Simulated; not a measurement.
# Charge state −1 of V_O (site 1) in Ba2ZrO4 (I4/mmm)

How does the lattice of Ba2ZrO4 (I4/mmm) respond to V_O (site 1) at charge −1, and which states lie at the filling edge? The model is a cell of 28 host atoms with 1 O taken out.

Method: plane-wave PAW DFT, PBEsol; relaxation and single points of a defect supercell at fixed charge in a uniform background.

### 1. Starting point

The cell holds 27 atoms: 8 Ba, 4 Zr and 15 O. Cell: a = 8.344 Å, b = 8.344 Å, c = 7.286 Å, α = 106.6°, β = 106.6°, γ = 90.0°. It derives from Ba2ZrO4 (space group I4/mmm). Nearest the centre at fractional (0.421, 0.421, 0.683): Zr23 at 2.11 Å, Ba1 at 2.59 Å, Ba8 at 2.95 Å, Ba2 at 2.95 Å, Ba22 at 2.95 Å, Ba15 at 2.95 Å, O12 at 2.97 Å, O20 at 2.97 Å. The cell carries charge −1.

Coordinates:

```xyz
27
Lattice="0.0000 -8.3441 0.0000 8.3441 0.0000 0.0000 -2.0860 2.0860 6.6624" Properties=species:S:1:pos:R:3 pbc="T T T"
Ba    2.0860   -2.0860    1.9597
Ba    0.0000    0.0000    4.7026
Zr    0.0000    0.0000    0.0000
O     0.0000    0.0000    2.1092
O     0.0000   -2.0860    0.0000
O     2.0860    0.0000    0.0000
Ba    6.2581   -2.0860    1.9597
Ba    4.1721    0.0000    4.7026
Zr    4.1721    0.0000    0.0000
O     6.2581   -2.0860    4.5532
O     4.1721    0.0000    2.1092
O     4.1721   -2.0860    0.0000
O     6.2581    0.0000    0.0000
Ba    2.0860   -6.2581    1.9597
Ba    0.0000   -4.1721    4.7026
Zr    0.0000   -4.1721    0.0000
O     2.0860   -6.2581    4.5532
O     0.0000   -4.1721    2.1092
O     0.0000   -6.2581    0.0000
O     2.0860   -4.1721    0.0000
Ba    6.2581   -6.2581    1.9597
Ba    4.1721   -4.1721    4.7026
Zr    4.1721   -4.1721    0.0000
O     6.2581   -6.2581    4.5532
O     4.1721   -4.1721    2.1092
O     4.1721   -6.2581    0.0000
O     6.2581   -4.1721    0.0000
```

Screening for the image-charge correction: ε∞ = (4.51, 4.51, 4.67), ε0 = (57.83, 57.83, 21.31), computed on the host (DFPT, PBEsol).

The cell's shortest repeat is 7.3 Å.

The total moment is held at 1 μB.

### 2. Relaxation, PBEsol

Random displacements of about 0.05 Å break the site symmetry at the start, so that the relaxation can reach a distorted minimum if there is one. Forces are taken on a 2×2×2 shifted mesh. The cell holds 1 electron more than the neutral one, with a uniform background that keeps it neutral on the whole. The electron count is odd, so at least one spin is unpaired; this run locks the moment at 1 μB.

The input, qm1_M1.relax/input.yaml:

```yaml
crystal:
  lattice:
    - [0.0, -4.17205938, 0.0]
    - [4.17205938, 0.0, 0.0]
    - [-2.08602969, 2.08602969, 6.66236898]
  atoms:
    - { symbol: Ba, position: [0.64707396, 0.64707396, 0.29414793] }
    - { symbol: Ba, position: [0.35292604, 0.35292604, 0.70585207] }
    - { symbol: Zr, position: [0.0, 0.0, 0.0] }
    - { symbol: O, position: [0.8417087, 0.8417087, 0.6834174] }
    - { symbol: O, position: [0.1582913, 0.1582913, 0.3165826] }
    - { symbol: O, position: [0.5, 0.0, 0.0] }
    - { symbol: O, position: [0.0, 0.5, 0.0] }
  supercell: [2, 2, 1]
  defects: [{ vacancy: 3 }]
total_charge: -1
basis:
  ecutwfc: 420
  xc_grid: 2
hamiltonian:
  xc: pbesol
  pseudopotentials: { kind: paw, paw: { folder: soft_1 }, xc_functional: pbe }
kpoints:
  mp_grid: { grid: [2, 2, 2], shift: [0.5, 0.5, 0.5] }
magnetization:
  spin_polarized: true
  initial_magnetization: 1
  spin_locking: { lock_magnetization: hard }
scf:
  occupations: { method: fixed }
  max_iter: 80
output:
  forces: true
  charged_corrections:
    epsilon: [4.51, 4.51, 4.67]
    static_epsilon: [57.83, 57.83, 21.31]
relax:
  f_tol: 0.02
  max_steps: 80
  random_displacement: { amplitude: 0.05, seed: 5270 }
checkpoint:
  write: "../qm1_M1.relax.run"
  compress: false
  write_wavefunctions: true
  write_every: 100000
```

Run with:

```bash
$ dft run input.yaml --threads 4 --pin off --max-ram 15073MiB --backend cpu --events-out ev --progress --plain --runs-dir out
```

Numbers of over 12 decimals in the logs are rounded to 6 here.

The program printed:

```text
[... repeated set-up lines and file paths are left out, and long positions are rounded to six places ...]
Engine: dft, x86_64-unknown-linux-gnu
Pseudopotentials: kind: paw
Pseudopotential: Ba, paw, valence charge 10, recommended cutoff 420 eV (normal), soft_1/Ba.paw
Pseudopotential: Zr, paw, valence charge 12, recommended cutoff 420 eV (normal), soft_1/Zr.paw
Pseudopotential: O, paw, valence charge 6, recommended cutoff 420 eV (normal), soft_1/O.paw
Functional definition: PBEsol
  exchange = pbesol_x
  correlation = pbesol_c
Crystal: 27 atoms, lattice volume = 463.863 Å³
Basis set: ecut = 420 eV, 9053 PW (Γ), exchange–correlation on 120×120×100 points (8 copies of the dense FFT grid, shifted against one another)
Bands: 137, of which v1, the nominal top of the filled ones, is band 110 counted from 1 (109 counted from 0)
Symmetry: 1 space group operations
k-points: 4 of 8 (time reversal used)
Non-local potential: Ba, projectors of the file, l = 0: 3, l = 1: 2, l = 2: 2, l = 3: 2
Non-local potential: Zr, projectors of the file, l = 0: 3, l = 1: 2, l = 2: 2, l = 3: 1
Non-local potential: O, projectors of the file, l = 0: 2, l = 1: 2, l = 2: 1
PAW form: soft (Blöchl's): semilocal exchange-correlation on the pseudo side does not see the compensation charge
PAW frozen core: Ba, regenerated for the run's functional, and the local potential with it (the file was generated under x = pbe(κ = 0.804, μ = 0.219515), c = pbe(β = 0.066725))
PAW frozen core: Zr, regenerated for the run's functional, and the local potential with it (the file was generated under x = pbe(κ = 0.804, μ = 0.219515), c = pbe(β = 0.066725))
PAW frozen core: O, regenerated for the run's functional, and the local potential with it (the file was generated under x = pbe(κ = 0.804, μ = 0.219515), c = pbe(β = 0.066725))
PAW one-centre angular grid: Ba, 194 points (default); XC on 64 Gauss nodes
PAW one-centre angular grid: Zr, 590 points (default); XC on 64 Gauss nodes
PAW one-centre angular grid: O, 110 points (default); XC on 64 Gauss nodes
Initial density: superposition of atomic densities (chi_scale 0.1, normalization cell, long waves kept (reshape's long-wave potential 0.23 eV rms))
Starting moments: Σ|m| = 1 μB on 27 of 27 sites
Initial wavefunctions: pseudopotential atomic-orbital guess
Functional: x = pbesol(κ = 0.804, μ = 0.123457), c = pbesol(β = 0.046)
SCF iter   1: F=—  HF=-71870.537589 eV  |F-HF|=—  |Δ(HF+E_count)|=         —  Δρ=4.78e-2 (↑4.78e-2 ↓4.56e-2)  dr2=4.96e1  dr2_m=2.19e-2  M=1.000 μB ∫|m|=1.007 μB  β_m=0.30  ethr=3.10e-3  ⟨swp⟩=5.0  Hψ=3698  notcnv=0  defer=200
preconditioner: auto → Resta (q_TF=auto, 2.408 Å⁻¹)  ε∞=4.8  [insulator: Δε(μ)=0.048 eV  Ē_g=11.575 eV  n_scr=114 (ndim 8)  ℏωp=22.5 eV  f_vac=0.000  ε∞_Penn≈4.8]
spin=Collinear: Resta preconditioning applied to the charge; magnetization (m = ρ↑ − ρ↓) channel mixes plain (no charge-response kernel on spin).
SCF iter   2: F=—  HF=-71862.313760 eV  |F-HF|=—  |Δ(HF+E_count)|=    8.22e0  Δρ=1.56e-2 (↑1.56e-2 ↓1.48e-2)  dr2=9.73e0  dr2_m=1.22e-2  M=1.000 μB ∫|m|=1.006 μB  β_m=0.36  ethr=3.10e-3  ⟨swp⟩=3.0  Hψ=1929  notcnv=0  defer=200
SCF iter   3: F=—  HF=-71861.014605 eV  |F-HF|=—  |Δ(HF+E_count)|=    1.30e0  Δρ=8.31e-3 (↑7.82e-3 ↓8.31e-3)  dr2=2.52e0  dr2_m=6.95e-3  M=1.000 μB ∫|m|=1.008 μB  β_m=0.55  ethr=3.10e-3  ⟨swp⟩=3.1  Hψ=1571  notcnv=0  defer=193
SCF iter   4: F=—  HF=-71860.778676 eV  |F-HF|=—  |Δ(HF+E_count)|=   2.36e-1  Δρ=4.44e-3 (↑4.44e-3 ↓3.04e-3)  dr2=3.16e-1  dr2_m=1.33e-2  M=1.000 μB ∫|m|=1.064 μB  β_m=0.61  ethr=1.15e-3  ⟨swp⟩=3.4  Hψ=2052  notcnv=0  defer=193
SCF iter   5: F=—  HF=-71860.764846 eV  |F-HF|=—  |Δ(HF+E_count)|=   1.38e-2  Δρ=1.91e-3 (↑1.84e-3 ↓1.91e-3)  dr2=7.13e-2  dr2_m=1.40e-3  M=1.000 μB ∫|m|=1.076 μB  β_m=0.67  ethr=1.44e-4  ⟨swp⟩=3.0  Hψ=1579  notcnv=0  defer=204
SCF iter   6: F=—  HF=-71860.773704 eV  |F-HF|=—  |Δ(HF+E_count)|=   8.86e-3  Δρ=6.87e-4 (↑6.87e-4 ↓5.81e-4)  dr2=7.53e-3  dr2_m=1.36e-4  M=1.000 μB ∫|m|=1.113 μB  β_m=0.71  ethr=3.26e-5  ⟨swp⟩=3.0  Hψ=1621  notcnv=0  defer=204
SCF iter   7: F=—  HF=-71860.775458 eV  |F-HF|=—  |Δ(HF+E_count)|=   1.75e-3  Δρ=5.16e-4 (↑5.16e-4 ↓3.60e-4)  dr2=4.90e-3  dr2_m=1.31e-4  M=1.000 μB ∫|m|=1.122 μB  β_m=0.66  ethr=3.44e-6  ⟨swp⟩=2.5  Hψ=1738  notcnv=0  defer=204
SCF iter   8: F=—  HF=-71860.775462 eV  |F-HF|=—  |Δ(HF+E_count)|=   4.33e-6  Δρ=1.65e-4 (↑1.65e-4 ↓9.45e-5)  dr2=6.94e-4  dr2_m=1.63e-5  M=1.000 μB ∫|m|=1.126 μB  β_m=0.72  ethr=2.24e-6  ⟨swp⟩=2.0  Hψ=1520  notcnv=0  defer=204
SCF iter   9: F=—  HF=-71860.775584 eV  |F-HF|=—  |Δ(HF+E_count)|=   1.21e-4  Δρ=7.98e-5 (↑7.98e-5 ↓6.28e-5)  dr2=7.70e-5  dr2_m=3.47e-6  M=1.000 μB ∫|m|=1.129 μB  β_m=0.71  ethr=3.17e-7  ⟨swp⟩=2.0  Hψ=1504  notcnv=0  defer=204
SCF iter  10: F=—  HF=-71860.775595 eV  |F-HF|=—  |Δ(HF+E_count)|=   1.12e-5  Δρ=3.29e-5 (↑3.29e-5 ↓2.65e-5)  dr2=1.37e-5  dr2_m=5.87e-7  M=1.000 μB ∫|m|=1.129 μB  β_m=0.69  ethr=3.52e-8  ⟨swp⟩=2.1  Hψ=1566  notcnv=0  defer=204
SCF iter  11: F=—  HF=-71860.775599 eV  |F-HF|=—  |Δ(HF+E_count)|=   3.77e-6  Δρ=1.47e-5 (↑1.47e-5 ↓1.29e-5)  dr2=2.46e-6  dr2_m=2.52e-7  M=1.000 μB ∫|m|=1.129 μB  β_m=0.74  ethr=4.57e-9  ⟨swp⟩=4.0  Hψ=3252  notcnv=0
SCF iter  12: F=—  HF=-71860.775600 eV  |F-HF|=—  |Δ(HF+E_count)|=   1.94e-6  Δρ=1.05e-5 (↑1.05e-5 ↓9.31e-6)  dr2=1.33e-6  dr2_m=8.41e-8  M=1.000 μB ∫|m|=1.129 μB  β_m=0.64  ethr=1.12e-9  ⟨swp⟩=4.0  Hψ=2748  notcnv=0
SCF iter  13: F=—  HF=-71860.775601 eV  |F-HF|=—  |Δ(HF+E_count)|=   2.59e-7  Δρ=3.45e-6 (↑3.45e-6 ↓3.32e-6)  dr2=4.34e-8  dr2_m=3.89e-8  M=1.000 μB ∫|m|=1.129 μB  β_m=0.82  ethr=6.09e-10  ⟨swp⟩=3.0  Hψ=2372  notcnv=0
SCF iter  14: F=-71860.775601 eV  HF=-71860.775601 eV  |F-HF|=2.60e-8  |Δ(HF+E_count)|=   3.63e-7  Δρ=2.18e-6 (↑2.08e-6 ↓2.18e-6)  dr2=3.39e-8  dr2_m=1.13e-8  M=1.000 μB ∫|m|=1.129 μB  ethr=1.98e-11  ⟨swp⟩=3.0  Hψ=2015  notcnv=0
SCF 1 converged in 14 iterations: F = -71860.775601 eV  dr2 = 3.39e-8
  greatest PAW one-centre occupation: 0.997 electrons in one spin orbital (limit 2), on the Zr atom at site 15 (counted from 0), in its partial waves of l = 0
relax step   1: F+E_penalty+E_count = -71860.77560112 eV  Δ(F+E_penalty+E_count) = +0.000e0 eV  max|allowed force component| = 1.576e0 eV/Å  Δτ_max = 0.0000 Å  (14 SCF iters, dr2 threshold 1.00e-5 eV, accepted)
[... the SCF cycles and remarks between the steps are left out from here to the last step ...]
[...]
relax step  11: F+E_penalty+E_count = -71861.26631048 eV  Δ(F+E_penalty+E_count) = -1.540e-8 eV  max|allowed force component| = 1.857e-2 eV/Å  Δτ_max = 0.0000 Å  (4 SCF iters, accepted)
relax step  12: F+E_penalty+E_count = -71861.26680057 eV  Δ(F+E_penalty+E_count) = -4.901e-4 eV  max|allowed force component| = 2.012e-2 eV/Å  Δτ_max = 0.0176 Å  (11 SCF iters, accepted)
relax step  13: F+E_penalty+E_count = -71861.26693097 eV  Δ(F+E_penalty+E_count) = -1.304e-4 eV  max|allowed force component| = 8.958e-3 eV/Å  Δτ_max = 0.0031 Å  (5 SCF iters, dr2 threshold 4.05e-7 eV, accepted)
iter 1 solved again at ethr=8.76e-11 eV; its pass at ethr=3.10e-3 eV (dr2=1.92e-7 eV) is discarded
SCF iter   1: F=—  HF=-71861.266931 eV  |F-HF|=—  |Δ(HF+E_count)|=         —  Δρ=3.35e-6 (↑3.35e-6 ↓3.31e-6)  dr2=1.92e-7  dr2_m=7.24e-10  M=1.000 μB ∫|m|=1.105 μB  β_m=0.30  ethr=8.76e-11  ⟨swp⟩=1.0  Hψ=2696  notcnv=0  defer=176
iter 2 did not close the SCF: its close was put off for a magnetic moment that had not settled (scf_convergence_deferred on its scf_iter line)
SCF iter   2: F=-71861.266931 eV  HF=-71861.266931 eV  |F-HF|=2.33e-10  |Δ(HF+E_count)|=   2.23e-8  Δρ=1.43e-6 (↑1.43e-6 ↓1.39e-6)  dr2=4.26e-8  dr2_m=4.44e-10  M=1.000 μB ∫|m|=1.105 μB  β_m=0.38  ethr=4.57e-11  ⟨swp⟩=2.0  Hψ=3331  notcnv=0
SCF iter   3: F=-71861.266931 eV  HF=-71861.266931 eV  |F-HF|=2.74e-9  |Δ(HF+E_count)|=   3.84e-9  Δρ=8.31e-7 (↑8.31e-7 ↓8.28e-7)  dr2=1.69e-8  dr2_m=1.95e-10  M=1.000 μB ∫|m|=1.105 μB  ethr=1.95e-11  ⟨swp⟩=1.2  Hψ=2610  notcnv=0
SCF 14 converged in 3 iterations: F = -71861.266931 eV  dr2 = 1.69e-8
relax step  14: F+E_penalty+E_count = -71861.26693107 eV  Δ(F+E_penalty+E_count) = -9.903e-8 eV  max|allowed force component| = 8.967e-3 eV/Å  Δτ_max = 0.0000 Å  (3 SCF iters, accepted)
NSCF: frozen V_eff on 4 k-points
the band table was solved once a step of the walk had ended and its energy, with any forces and stress, was formed, with the checks that follow a solve (5665 applications of the Hamiltonian). They found nothing against the state; [...]
SCF converged after 3 iterations
Magnetization: 1.0000 μB (110.0000 up, 109.0000 down)
Absolute magnetization: 1.1092 μB (∫|ρ↑−ρ↓|, with the PAW one-centre terms)
Spin contamination: 0.0014 ħ² per cell (⟨S²⟩ above its minimum at these occupations)
Per-site moments (μB) at R_I (Å): [(0.010108, 1.126758), (0.00449563, 1.082661), (0.084622, 0.858859), [... 24 left out ...]
Free energy (F): -71861.266931 eV
Harris-Foulkes:  -71861.266931 eV  (|F-HF|=2.74e-9)
Internal energy: -71861.266931 eV  (E = F + TS)
E sigma→0 (E₀):  -71861.266931 eV
Fermi energy:    12.557992 (↑ 12.557992, ↓ 12.066990) eV
--- Per-component energies (eV) ---
  E_band       = -520.234747
  E_kinetic    = 5102.701371
  E_local      = -12040.185193  (includes V_loc(G=0)·N_el)
  E_nonlocal   = 1845.984336
  E_hartree    = 4547.265809
  E_xc         = -3277.680770
  E_vxc        = -3155.554457  (∫ρ·V_xc dr)
  E_paw        = -54871.548660  (= ΣΔE_a)
  E_vpaw       = -1367.726925  (= ΣTr[D̂ρ^β])
  E_aug_tail   = 0.011383  (compensation charges beyond the density's cutoff)
  E_ewald      = -13170.218911
  E_core_change = 2.403703  (= ΣΔE_core)
  E_smearing   = -0.000000  (= −TS)
  E_closure    = -0.000000  (closes the sum)
  E_deformation_potential = -19.742643  (in the stress; not in F)
  Σ components = -71861.266931   (vs F -71861.266931, Δ=0.00e0)
--- Forces (eV/Å), atoms counted from 1 ---
  atom   1  Ba    -0.00619724     0.00139385    -0.00164329
  atom   2  Ba    -0.00324133    -0.00315692     0.00017241
  atom   3  Zr    -0.00144712    -0.00758814    -0.00619519
  atom   4  O     -0.00078013     0.00347568     0.00387776
  atom   5  O      0.00083209     0.00095828     0.00370503
  atom   6  O     -0.00027777    -0.00053386    -0.00052439
  atom   7  Ba    -0.00129715    -0.00105341     0.00046159
  atom   8  Ba     0.00598497     0.00391347    -0.00077595
  atom   9  Zr    -0.00014616    -0.00046267    -0.00065304
  atom  10  O      0.00051742    -0.00125925    -0.00049937
  atom  11  O     -0.00026352    -0.00262650     0.00247660
  atom  12  O      0.00150800     0.00333609    -0.00079835
  atom  13  O      0.00159531     0.00000916     0.00160325
  atom  14  Ba     0.00630601    -0.00086199     0.00416009
  atom  15  Ba    -0.00060896     0.00348854    -0.00270429
  atom  16  Zr    -0.00089539     0.00330948    -0.00055796
  atom  17  O     -0.00232871     0.00045401    -0.00347697
  atom  18  O      0.00504267    -0.00019296     0.00003526
  atom  19  O     -0.00035486     0.00124955    -0.00207946
  atom  20  O      0.00193056     0.00140455     0.00015568
  atom  21  Ba    -0.00896767     0.00315607     0.00474317
  atom  22  Ba     0.00056388    -0.00391495    -0.00458654
  atom  23  Zr    -0.00684440    -0.00708963     0.00436258
  atom  24  O      0.00271020    -0.00141878    -0.00067033
  atom  25  O      0.00191025     0.00052897     0.00014207
  atom  26  O     -0.00007844     0.00296849    -0.00059834
  atom  27  O      0.00480950     0.00052393    -0.00013846
  max |Σ_I F_I| component: 1.80e-5 eV/Å
--- Charged-cell corrections in eV (Makov–Payne, q = -1.000 e, ε = [57.830, 57.830, 21.310]) ---
  F (periodic)     = -71861.266931  (uncorrected; the corrections below are reported, never added to it)
  E_corr1          = +0.062011  (monopole, q²α_M/2ε̄L, of the cell on which ε is isotropic)
  F Makov-Payne    = -71861.204920  (F + E_corr1; no measured alignment; for a localised charge, not one spread in a band: unchecked)
  no potential alignment in this run, which stands beside a crystal: run the host's input off dft write-host-input, and read the two finished runs by dft place-levels (neither reads a slab, a wire or a sheet, whose cell leaves a vacuum)
--- Band table (eV; the first three rows and the last of 8) ---
  k-point 0 ↑: bands = ["-37.6509", "-37.5955", "-37.5838", "-37.5736", [... 129 left out ...] "15.7025", "15.8224", "15.8669", "16.0090"]
  k-point 1 ↑: bands = ["-37.6509", "-37.5955", "-37.5838", "-37.5736", [... 129 left out ...] "15.7554", "15.8533", "15.9246", "15.9444"]
  [... further k-points left out ...]
--- Relaxed structure (14 steps of the walk, 14 accepted, 0 SCFs on fresh bases) ---
  F+E_penalty+E_count = -71861.26693107 eV   max|allowed force component| = 8.967e-3 eV/Å
  atoms:
    - { symbol: Ba, position: [0.313273, 0.318508, 0.275384] }
    - { symbol: Ba, position: [0.175512, 0.173226, 0.711309] }
    - { symbol: Zr, position: [-0.000573, -0.000928, -0.000994] }
    - { symbol: O, position: [0.074559, 0.076190, 0.317377] }
    - { symbol: O, position: [0.252377, 0.001797, 0.007587] }
    - { symbol: O, position: [0.000119, 0.250849, 0.003841] }
    - { symbol: Ba, position: [0.320718, 0.828690, 0.294766] }
    - { symbol: Ba, position: [0.175774, 0.680818, 0.711859] }
    - { symbol: Zr, position: [-0.000150, 0.500602, 0.000163] }
    - { symbol: O, position: [0.416773, 0.925007, 0.683133] }
    - { symbol: O, position: [0.076476, 0.581029, 0.317682] }
    - { symbol: O, position: [0.252955, 0.500652, 0.001852] }
    - { symbol: O, position: [0.000216, 0.749461, -0.000602] }
    - { symbol: Ba, position: [0.826346, 0.321452, 0.293969] }
    - { symbol: Ba, position: [0.682472, 0.173902, 0.711624] }
    - { symbol: Zr, position: [0.500839, -0.000333, 0.000504] }
    - { symbol: O, position: [0.923235, 0.418608, 0.682634] }
    - { symbol: O, position: [0.586327, 0.070403, 0.317716] }
    - { symbol: O, position: [0.749243, -0.001118, -0.003662] }
    - { symbol: O, position: [0.502054, 0.253177, 0.006100] }
    - { symbol: Ba, position: [0.824571, 0.827367, 0.292359] }
    - { symbol: Ba, position: [0.683780, 0.680600, 0.715925] }
    - { symbol: Zr, position: [0.505982, 0.505886, 0.019667] }
    - { symbol: O, position: [0.925559, 0.921993, 0.680911] }
    - { symbol: O, position: [0.587134, 0.589163, 0.324602] }
    - { symbol: O, position: [0.747718, 0.498527, -0.004074] }
    - { symbol: O, position: [0.498400, 0.746165, -0.007628] }
```

Run time: 2.4 min. Hardware: 4 threads of AMD EPYC 9R14 (Zen 4), shared host; peak memory 1.8 GiB; 9.3 min of CPU time.

The steps of the relaxation:

| step | energy less that of the first step (eV) | largest force component (eV/Å) |
| --- | --- | --- |
| 1 | 0.0000 | 1.5764 |
| 2 | -0.2301 | 1.0095 |
| 3 | -0.2335 | 0.9803 |
| 4 | -0.4558 | 0.2348 |
| 5 | -0.4750 | 0.0732 |
| 6 | -0.4873 | 0.0305 |
| 7 | -0.4885 | 0.0302 |
| 8 | -0.4894 | 0.0263 |
| 9 | -0.4901 | 0.0336 |
| 10 | -0.4907 | 0.0186 |
| 11 | -0.4907 | 0.0186 |
| 12 | -0.4912 | 0.0201 |
| 13 | -0.4913 | 0.0090 |
| 14 | -0.4913 | 0.0090 |

The atoms that moved most (Å, from the sites as typed, ahead of the random displacement, the mean shift of all atoms taken out):

| atom | dx | dy | dz | length |
| --- | --- | --- | --- | --- |
| Ba1 | -0.004 | 0.051 | -0.134 | 0.144 |
| Zr23 | 0.007 | -0.005 | 0.122 | 0.122 |
| O18 | -0.076 | -0.053 | -0.002 | 0.093 |
| O25 | 0.066 | -0.046 | 0.044 | 0.092 |
| Ba22 | 0.013 | -0.036 | 0.058 | 0.069 |
| O27 | -0.017 | 0.002 | -0.060 | 0.062 |
| Ba15 | -0.034 | -0.034 | 0.029 | 0.057 |
| Ba2 | -0.039 | 0.023 | 0.027 | 0.053 |

Final coordinates:

```xyz
27
Lattice="0.0000 -8.3441 0.0000 8.3441 0.0000 0.0000 -2.0860 2.0860 6.6624" Properties=species:S:1:pos:R:3 pbc="T T T"
Ba    2.0832   -2.0395    1.8347
Ba   -0.0384    0.0193    4.7390
Zr   -0.0057    0.0027   -0.0066
O    -0.0263    0.0399    2.1145
O    -0.0008   -2.0900    0.0505
O     2.0851    0.0070    0.0256
Ba    6.2998   -2.0612    1.9638
Ba    4.1959    0.0183    4.7427
Zr    4.1767    0.0016    0.0011
O     6.2933   -2.0526    4.5513
O     4.1855    0.0246    2.1165
O     4.1736   -2.1068    0.0123
O     6.2548   -0.0031   -0.0040
Ba    2.0690   -6.2819    1.9585
Ba   -0.0334   -4.2102    4.7411
Zr   -0.0038   -4.1780    0.0034
O     2.0689   -6.2796    4.5480
O    -0.0753   -4.2296    2.1167
O    -0.0017   -6.2594   -0.0244
O     2.0998   -4.1765    0.0406
Ba    6.2938   -6.2704    1.9478
Ba    4.1856   -4.2121    4.7698
Zr    4.1801   -4.1809    0.1310
O     6.2728   -6.3026    4.5365
O     4.2389   -4.2220    2.1626
O     4.1683   -6.2476   -0.0271
O     6.2420   -4.1746   -0.0508
```

The largest force component ends at 0.0090 eV/Å, within the tolerance of 0.02 eV/Å. The energy fell by 0.49 eV, counted from the randomly displaced start.

Neighbours of the ideal centre at the end:

| atom | distance (Å) |
| --- | --- |
| Zr23 | 2.240 |
| Ba1 | 2.719 |
| O27 | 2.919 |
| O26 | 2.940 |
| O12 | 2.961 |
| Ba8 | 2.986 |
| O20 | 2.986 |
| Ba22 | 2.996 |
| Ba2 | 2.997 |
| Ba15 | 3.007 |

(Part 1 of 3 ends here.)

[Logs are printed without paths, hosts, clocks, repeated set-up lines and the standing remarks that a program may print on its own settings, such as how far it seeks lower states.]

[Hosts, paths, dates, database ids (printed as entryN), source tags and the programs' standing remarks are cut or masked in the printed files.]

[A defect's name tells the site on which it was built; relaxed atoms can leave that site.]

[For some hosts the program warned that the k-mesh of the response run may be too coarse for force constants and the static dielectric constant; such warnings are not shown here.]
